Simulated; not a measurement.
# V_Ga (+1) in a 80-atom cell of Ga2O3 (R-3c), part 2 of 2

Aim: the structure, spin and electronic states of V_Ga in Ga2O3 (R-3c) with charge +1. The model is a cell of 80 host atoms with 1 Ga taken out.

Plane-wave PAW DFT, PBEsol and r2SCAN; relaxation and single points of a defect supercell at fixed charge in a uniform background.

So far: The structure; Relaxation, PBEsol.

## (2) Relaxation, PBEsol (continued)

Level of this step: plane-wave PAW DFT, PBEsol; relaxation of all atoms of a defect supercell at fixed charge in a uniform background; PAW set soft_1.

The steps of the relaxation:

```
step  energy less that of the first step (eV)  largest force component (eV/Å)
   1                                   0.0000                          1.5017
   2                                  -1.3033                          0.9870
   3                                  -1.9912                          0.2905
   4                                  -1.9816                          0.3120
   5                                  -2.0356                          0.0734
   6                                  -2.0386                          0.0295
   7                                  -2.0319                          0.0637
   8                                  -2.0392                          0.0090
```

Relaxation steps 4, 7 were tried and not accepted.

The atoms that moved most (Å, from the sites as typed, ahead of the random displacement, the mean shift of all atoms taken out):

```
atom      dx      dy      dz  length
 O35  -0.188   0.045  -0.047   0.199
 O68  -0.057   0.066   0.164   0.186
 O66   0.122   0.122  -0.035   0.177
 O60   0.094   0.006   0.144   0.172
 O57   0.052  -0.147  -0.024   0.158
 O39  -0.044  -0.043   0.137   0.150
Ga11  -0.028   0.095   0.005   0.099
Ga52   0.028  -0.068   0.023   0.077
```

The largest force component ends at 0.0090 eV/Å, within the tolerance of 0.02 eV/Å. The energy fell by 2.04 eV, counted from the randomly displaced start.

Neighbours of the ideal centre at the end:

```
atom  distance (Å)
 O57         2.084
 O66         2.100
 O35         2.125
 O39         2.215
 O60         2.244
 O68         2.250
Ga73         2.776
Ga11         2.860
Ga21         2.881
Ga41         2.894
```

## (3) Single point on the relaxed structure

The relaxed structure is kept and the sampling changed to a 2×2×2 shifted mesh. This run also reports how far each state near the gap is spread, and the spin density at the nuclei.

The sampling is now a 2×2×2 shifted mesh.

qp1_M2.point/input.yaml

```yaml
crystal:
  checkpoint: "../qp1_M2.relax.run"
  host: checkpoint
total_charge: 1
basis:
  ecutwfc: 420
  xc_grid: 2
hamiltonian:
  xc: pbesol
  pseudopotentials: { kind: paw, paw: { folder: soft_1 }, xc_functional: pbe }
kpoints:
  mp_grid: { grid: [2, 2, 2], shift: [0.5, 0.5, 0.5] }
magnetization:
  spin_polarized: true
  initial_magnetization: 2
  spin_locking: { lock_magnetization: hard }
scf:
  occupations: { method: fermi_dirac, width: 0.01 }
  max_iter: 60
output:
  forces: true
  eigenvalues: true
  charged_corrections:
    epsilon: [4.48, 4.48, 4.34]
    static_epsilon: [13.08, 13.08, 18.82]
    defect_position: [0.572138, 0.572138, 0.572138]
  eigenstates: { localisation: true }
  populations: true
  efg: {}
checkpoint:
  read: "../qp1_M2.relax.run"
  write: "../qp1_M2.point.run"
  compress: false
  write_wavefunctions: false
  write_every: 100000
```

Launch:

```console
dft run input.yaml --threads 8 --pin off --max-ram 15073MiB --backend cpu --events-out ev --progress --plain --runs-dir out
```

Numbers of over 12 decimals in the logs are rounded to 6 here.

Output:

```text
[...]
crystal.checkpoint: the structure is that of <dir>, a `relax` run, at its step 8: its result, under pbesol at a charge of 1 e; 79 atoms read, 0 with a starting moment; crystal.structure_sha256 for this input is
[...]
Crystal: 79 atoms, lattice volume = 776.784 Å³
Basis set: ecut = 420 eV, 15215 PW (Γ), exchange–correlation on 144×144×144 points (8 copies of the dense FFT grid, shifted against one another)
Bands: 425, of which v1, the nominal top of the filled ones, is band 345 counted from 1 (344 counted from 0)
Symmetry: 1 space group operations
[...]
k-points: 4 of 8 (time reversal used)
[...]
Stability of the state it starts from, as read at its close in the collinear treatment: not read negative (Ritz values of 1 − χ₀K, real part plus size of imaginary part, from 0.96 to 0.97, by its mixing steps under no symmetry); [...]
Starting moments: Σ|m| = 2 μB on 79 of 79 sites; this step starts from the density that it was given
[...]
iter 1 solved again at ethr=2.80e-5 eV; its pass at ethr=3.10e-3 eV (dr2=1.93e-1 eV) is discarded
[...]
SCF iter  16: F=-142990.179770 eV  HF=-142990.179770 eV  |F-HF|=1.05e-8  |Δ(HF+E_count)|=   3.23e-9  Δρ=1.27e-6 (↑4.98e-7 ↓1.27e-6)  dr2=1.92e-8  dr2_m=2.25e-9  M=2.000 μB ∫|m|=3.862 μB  ethr=4.27e-12  ⟨swp⟩=2.2  Hψ=6194  notcnv=0
SCF 1 converged in 16 iterations: F = -142990.179770 eV  dr2 = 1.92e-8
[...]
SCF converged after 16 iterations
[...]
Magnetization: 2.0000 μB (346.0000 up, 344.0000 down)
Absolute magnetization: 3.8694 μB (∫|ρ↑−ρ↓|, with the PAW one-centre terms)
[...]
Per-site moments (μB) at R_I (Å): [(0.00018304, 0.795807), (-1.9517942271061334e-7, 0.795439), (2.117801159520965e-5, 0.790316), [... 76 left out ...]
Free energy (F): -142990.179770 eV
[...]
Internal energy: -142990.178774 eV  (E = F + TS)
E sigma→0 (E₀):  -142990.179272 eV
Entropy (-TS):   -0.000996 eV (-0.013 meV/atom)
Fermi energy:    8.593869 (↑ 8.599451, ↓ 8.590510) eV
[...]
--- Forces (eV/Å), atoms counted from 1 ---
  atom   1  Ga     0.00828866    -0.01737841    -0.02475306
  atom   2  Ga    -0.00251047    -0.03453766    -0.02435962
  [... 8 atoms left out ...]
  atom  11  Ga    -0.00563938     0.03131272     0.00471331
  [... 9 atoms left out ...]
  atom  21  Ga     0.00357598     0.02495269     0.03814103
  [... 13 atoms left out ...]
  atom  35  O     -0.01213329    -0.00386079     0.00212186
  [... 3 atoms left out ...]
  atom  39  O      0.00400334    -0.01783692    -0.01902943
  [... 1 atom left out ...]
  atom  41  Ga    -0.01826644    -0.08006223     0.05392372
  [... 15 atoms left out ...]
  atom  57  O      0.01803856    -0.00632308     0.00340704
  [... 2 atoms left out ...]
  atom  60  O     -0.02858287    -0.00921259    -0.03720947
  [... 5 atoms left out ...]
  atom  66  O     -0.01546617    -0.01300538     0.00419436
  [... 1 atom left out ...]
  atom  68  O     -0.01596159    -0.00306236    -0.02116601
  [... 4 atoms left out ...]
  atom  73  Ga     0.08389714     0.01273233    -0.11455739
  [... 6 atoms left out ...]
  max |Σ_I F_I| component: 3.07e-5 eV/Å
--- PAW observables at the nuclei: V_zz in 10²¹ V/m², potentials from the cell's mean, atoms counted from 1 ---
  [... 20 lines on atoms farther from the defect left out ...]
  atom  11  Ga V_zz =    +1.919183   η = 0.3740   by run symmetry: allowed
            electrostatic potential = -4134.299981 V   contact ρ = 191119.652390 e/Å³   contact ρ_s (e/Å³): all electrons -0.121960, valence -0.120531
  [... 18 lines on atoms farther from the defect left out ...]
  atom  21  Ga V_zz =    +1.426844   η = 0.9568   by run symmetry: allowed
[...]
atom  35  O  V_zz =    +8.352626   η = 0.6987   by run symmetry: allowed
[...]
atom  39  O  V_zz =    +2.269372   η = 0.9911   by run symmetry: allowed
[...]
atom  41  Ga V_zz =    +1.731294   η = 0.6748   by run symmetry: allowed
[...]
atom  57  O  V_zz =    +7.021298   η = 0.8381   by run symmetry: allowed
[...]
atom  60  O  V_zz =    -3.795541   η = 0.9559   by run symmetry: allowed
[...]
atom  66  O  V_zz =    +6.871669   η = 0.8669   by run symmetry: allowed
[...]
atom  68  O  V_zz =    -5.025781   η = 0.5862   by run symmetry: allowed
[...]
atom  73  Ga V_zz =    +2.076356   η = 0.3580   by run symmetry: allowed
[...]
F Makov-Payne    = n/a  (the rows are of the electrons' constant alone; dft place-levels tells what screens the charge)
[...]
--- Band table (eV; the first three rows and the last of 8) ---
[...]
[... further k-points left out ...]
--- Löwdin populations: 79 sites ---
  site symbol       q [e]    m [muB]
     0     Ga     11.9625    -0.0019
     1     Ga     11.9674    -0.0008
  [... 8 atoms left out ...]
    10     Ga     11.9576    -0.0049
  [... 9 atoms left out ...]
    20     Ga     11.9563    -0.0039
  [... 13 atoms left out ...]
    34      O      6.4591     0.5282
  [... 3 atoms left out ...]
    38      O      6.5421    -0.2567
  [... 1 atom left out ...]
    40     Ga     11.9584    -0.0188
  [... 15 atoms left out ...]
    56      O      6.4775     0.4892
  [... 2 atoms left out ...]
    59      O      6.4955     0.4060
  [... 5 atoms left out ...]
    65      O      6.4774     0.4778
  [... 1 atom left out ...]
    67      O      6.5266    -0.3269
  [... 4 atoms left out ...]
    72     Ga     11.9627     0.0023
  [... 6 atoms left out ...]
  spilling = 0.002459 (of n_electrons = 690.000000)
```

It took 4.3 min on 8 threads of Arm Neoverse V1, shared host; peak memory 10 GiB; 30 min of CPU time.

Under PBEsol at a 2×2×2 shifted mesh the largest force component on this structure is 0.11 eV/Å, so it isn't at rest in these settings.

From eigenstates.tsv, first k-point; energies on the run's zero. The participation number counts the atoms that a state is spread over, of 79; bands count from 0.

```
spin  band  energy (eV)  occupation  participation  largest share on  share
down   338        8.354        1.00           36.4               O58   0.08
down   339        8.373        1.00           41.0               O55   0.05
down   340        8.378        1.00           39.7               O74   0.06
down   341        8.395        1.00           41.5               O57   0.05
down   342        8.421        1.00           36.3               O50   0.05
down   343        8.467        1.00           30.5               O57   0.09
down   344        8.643        0.01            5.3               O60   0.41
down   345        8.867        0.00            5.3               O66   0.36
down   346        8.878        0.00            5.9               O35   0.31
down   347       11.882        0.00           78.1               Ga3   0.02
down   348       13.676        0.00           78.2               Ga2   0.02
  up   340        8.331        1.00           39.6               O75   0.05
  up   341        8.337        1.00           37.7               O26   0.06
  up   342        8.348        1.00           35.0               O70   0.07
  up   343        8.361        1.00           31.2               O38   0.07
  up   344        8.383        1.00           33.6               O76   0.06
  up   345        8.528        1.00            9.9               O39   0.21
  up   346        8.668        0.00            5.9               O68   0.29
  up   347       11.856        0.00           78.0               Ga3   0.02
  up   348       13.651        0.00           78.3               Ga2   0.01
  up   349       14.748        0.00           66.0              Ga14   0.03
  up   350       14.770        0.00           70.1              Ga44   0.03
```

Under PBEsol at the first k-point of a 2×2×2 shifted mesh, the highest filled state is spin up, spread over 10 of 79 atoms, and the lowest empty one, 0.12 eV above it, is spin down, spread over 5 of 79 atoms.

Valence electrons by atom (Löwdin), nearest atoms first, with the excess over far atoms of the same element, which can also hold differences between inequivalent host sites (the log counts sites from 0):

```
atom  distance from the centre (Å)  electrons  excess
 O57                          2.08      6.478  -0.152
 O66                          2.10      6.477  -0.152
 O35                          2.12      6.459  -0.171
 O39                          2.21      6.542  -0.088
 O60                          2.24      6.495  -0.134
 O68                          2.25      6.527  -0.103
Ga73                          2.78     11.963  -0.006
Ga11                          2.86     11.958  -0.011
```

The largest moments in the atoms' spheres: O35 0.43, O57 0.40, O66 0.39, O60 0.33, O68 -0.27, O39 -0.21 μB.

Contact couplings A = (2/3) μ0 ge μB gN μN ρs / (2S h), for each element's most abundant magnetic isotope:

```
atom  isotope  distance from the centre (Å)  contact spin density (e/Å³)  A (MHz)
Ga41     69Ga                          2.89                       -0.590    -47.0
 Ga4     69Ga                          6.02                       -0.568    -45.3
Ga12     69Ga                          3.67                       -0.473    -37.7
Ga22     69Ga                          3.68                       -0.459    -36.6
Ga34     69Ga                          3.34                       -0.425    -33.8
Ga64     69Ga                          3.33                       -0.410    -32.7
Ga42     69Ga                          3.68                       -0.399    -31.8
Ga54     69Ga                          3.34                       -0.398    -31.7
Ga52     69Ga                          3.72                       -0.353    -28.2
Ga62     69Ga                          3.69                        0.326     26.0
```

## (4) Single point on the relaxed structure, r2SCAN

r2SCAN on the same structure is run to see how far the result rests on the functional, though not on the errors that semilocal functionals share; the sampling changes too, to one point at (¼, ¼, ¼), so differences hold both changes.

The sampling is now one point at (¼, ¼, ¼).

qp1_M2.r2scan/input.yaml

```yaml
crystal:
  checkpoint: "../qp1_M2.relax.run"
  host: checkpoint
total_charge: 1
basis:
  ecutwfc: 500
  xc_grid: 2
hamiltonian:
  xc: r2scan
  pseudopotentials: { kind: paw, paw: { folder: soft_1 } }
kpoints:
  mp_grid: { grid: [1, 1, 1], shift: [0.25, 0.25, 0.25] }
magnetization:
  spin_polarized: true
  initial_magnetization: 2
  spin_locking: { lock_magnetization: hard }
scf:
  occupations: { method: fermi_dirac, width: 0.01 }
  max_iter: 60
output:
  forces: true
  eigenvalues: true
  charged_corrections:
    epsilon: [4.48, 4.48, 4.34]
    static_epsilon: [13.08, 13.08, 18.82]
    defect_position: [0.572138, 0.572138, 0.572138]
checkpoint:
  write: "../qp1_M2.r2scan.run"
  compress: false
  write_wavefunctions: false
  write_every: 100000
```

Output:

```text
[...]
Warning: This run holds its total moment fixed (magnetization.spin_locking.lock_magnetization: hard) and mixes its density by anderson or broyden (scf.mixing.algorithm, typed or taken by auto). [...]
[...]
Crystal: 79 atoms, lattice volume = 776.784 Å³
Basis set: ecut = 500 eV, 19749 PW (Γ), exchange–correlation on 160×160×160 points (8 copies of the dense FFT grid, shifted against one another)
Bands: 425, of which v1, the nominal top of the filled ones, is band 345 counted from 1 (344 counted from 0)
Symmetry: 1 space group operations
[...]
k-points: 1
[...]
Starting moments: Σ|m| = 2.7294 μB on 7 of 79 sites
[...]
atom   1  Ga     0.00734193    -0.02491784    -0.07377883
  atom   2  Ga     0.00177012    -0.00540866     0.03229302
  [... 8 atoms left out ...]
  atom  11  Ga    -0.05247957    -0.22057454     0.04753927
  [... 9 atoms left out ...]
  atom  21  Ga    -0.24682878     0.22522193     0.13935081
  [... 13 atoms left out ...]
  atom  35  O      0.03385301    -0.04968732     0.09529798
  [... 3 atoms left out ...]
  atom  39  O      0.03403298     0.02706384    -0.03284217
  [... 1 atom left out ...]
  atom  41  Ga     0.30156767     0.16403024     0.01057578
  [... 15 atoms left out ...]
  atom  57  O      0.07818629     0.04290014     0.08935243
  [... 2 atoms left out ...]
  atom  60  O     -0.02331177     0.04217882    -0.15181186
  [... 5 atoms left out ...]
  atom  66  O     -0.04367648    -0.03155660     0.11607342
  [... 1 atom left out ...]
  atom  68  O     -0.08031691    -0.04940608    -0.07204472
  [... 4 atoms left out ...]
  atom  73  Ga    -0.05426131    -0.03606934     0.23914069
  [... 6 atoms left out ...]
  max |Σ_I F_I| component: 9.23e-4 eV/Å
[...]
--- Band table (eV) ---
[...]
[key lines of the parts left out:]
SCF converged after 27 iterations
Magnetization: 2.0000 μB (346.0000 up, 344.0000 down)
Free energy (F): -144829.249389 eV
Fermi energy:    8.437514 (↑ 8.426890, ↓ 8.451612) eV
```

It took 2 min on 8 threads; peak memory 4.6 GiB; 15 min of CPU time.

Under r2SCAN at one point at (¼, ¼, ¼) the largest force component on this structure is 0.35 eV/Å, so it isn't at rest in these settings. Filled and empty levels lie 0.20 eV apart, against 0.08 eV under PBEsol at the same k-points.

The largest moments in the atoms' spheres: O35 0.52, O66 0.47, O57 0.47, O60 0.42, O68 -0.32, O39 -0.25 μB.

From the caveats of place-levels on the PBEsol run of this state at a 2×2×2 shifted mesh, each cut to its opening words:

- charge +1 (2 μB): it parts from the run at its places by a charge that spreads by about 3 Å along one vector (1.4 Å or more is wide), by its potential at epsilon [4.48, 4.48, [...]
- charge +1 (2 μB): its displacements don't fall off away from the defect: farther atoms stand 0.021 Å off the host's places

## (5) Results

```json
{
 "charge": "+1",
 "total moment": "2.00 μB, locked in the input",
 "energy gained in the first finished relaxation of this state as set up": "2.04 eV, from the randomly displaced start",
 "largest displacement from the ideal sites (PBEsol)": "0.20 Å",
 "atoms nearest to the centre (PBEsol)": "O 2.08, O 2.10, O 2.12, O 2.21, O 2.24, O 2.25 Å",
 "highest filled state at the first k-point": "spin up, spread over 10 of 79 atoms",
 "lowest empty state at the first k-point": "0.12 eV above it, spin down, spread over 5 of 79 atoms",
 "largest moment in an atom's sphere": "0.52 μB on O35; 2 others come within a tenth of that",
 "largest contact hyperfine coupling": "-47 MHz (69Ga, Ga41)"
}
```

**Reading.** At charge +1 the cell relaxes by 2.04 eV from its start (a figure that depends in part on that start) in its first finished relaxation; after the last one (PBEsol) atoms stand up to 0.20 Å from the ideal sites; at the first k-point the highest filled state is spread over 10 of 79 atoms and the lowest empty one lies 0.12 eV above it. place-levels (PBEsol) holds charge +1 at 2 μB (lowest) and 0 μB (0.31 eV over the lowest), and puts (+1/0) at -0.07 eV above the valence top, with a gap of 2.70 eV. The energy fell by 2.039 eV from the randomly displaced start; against the sites as typed, O35 ends farthest off, by 0.20 Å, once the mean shift is taken out. Under PBEsol at a 2×2×2 shifted mesh the largest force component on this structure is 0.11 eV/Å, so it isn't at rest in these settings. Against a neutral run at the same places, place-levels reads the difference in charge as wide (2.96 Å where it is widest against the cell, wide from 1.43 Å); the carrier so read can be that of either run. Limits: PBEsol makes the gap too small and tends to spread out bound carriers; force components of up to 0.11 eV/Å remain in a run at the final settings.

[Logs are printed without paths, hosts, clocks, repeated set-up lines and the standing remarks that a program may print on its own settings, such as how far it seeks lower states.]

[Hosts, paths, dates, database ids (printed as entryN), source tags and the programs' standing remarks are cut or masked in the printed files.]

[A defect's name tells the site on which it was built; relaxed atoms can leave that site.]

[For some hosts the program warned that the k-mesh of the response run may be too coarse for force constants and the static dielectric constant; such warnings are not shown here.]
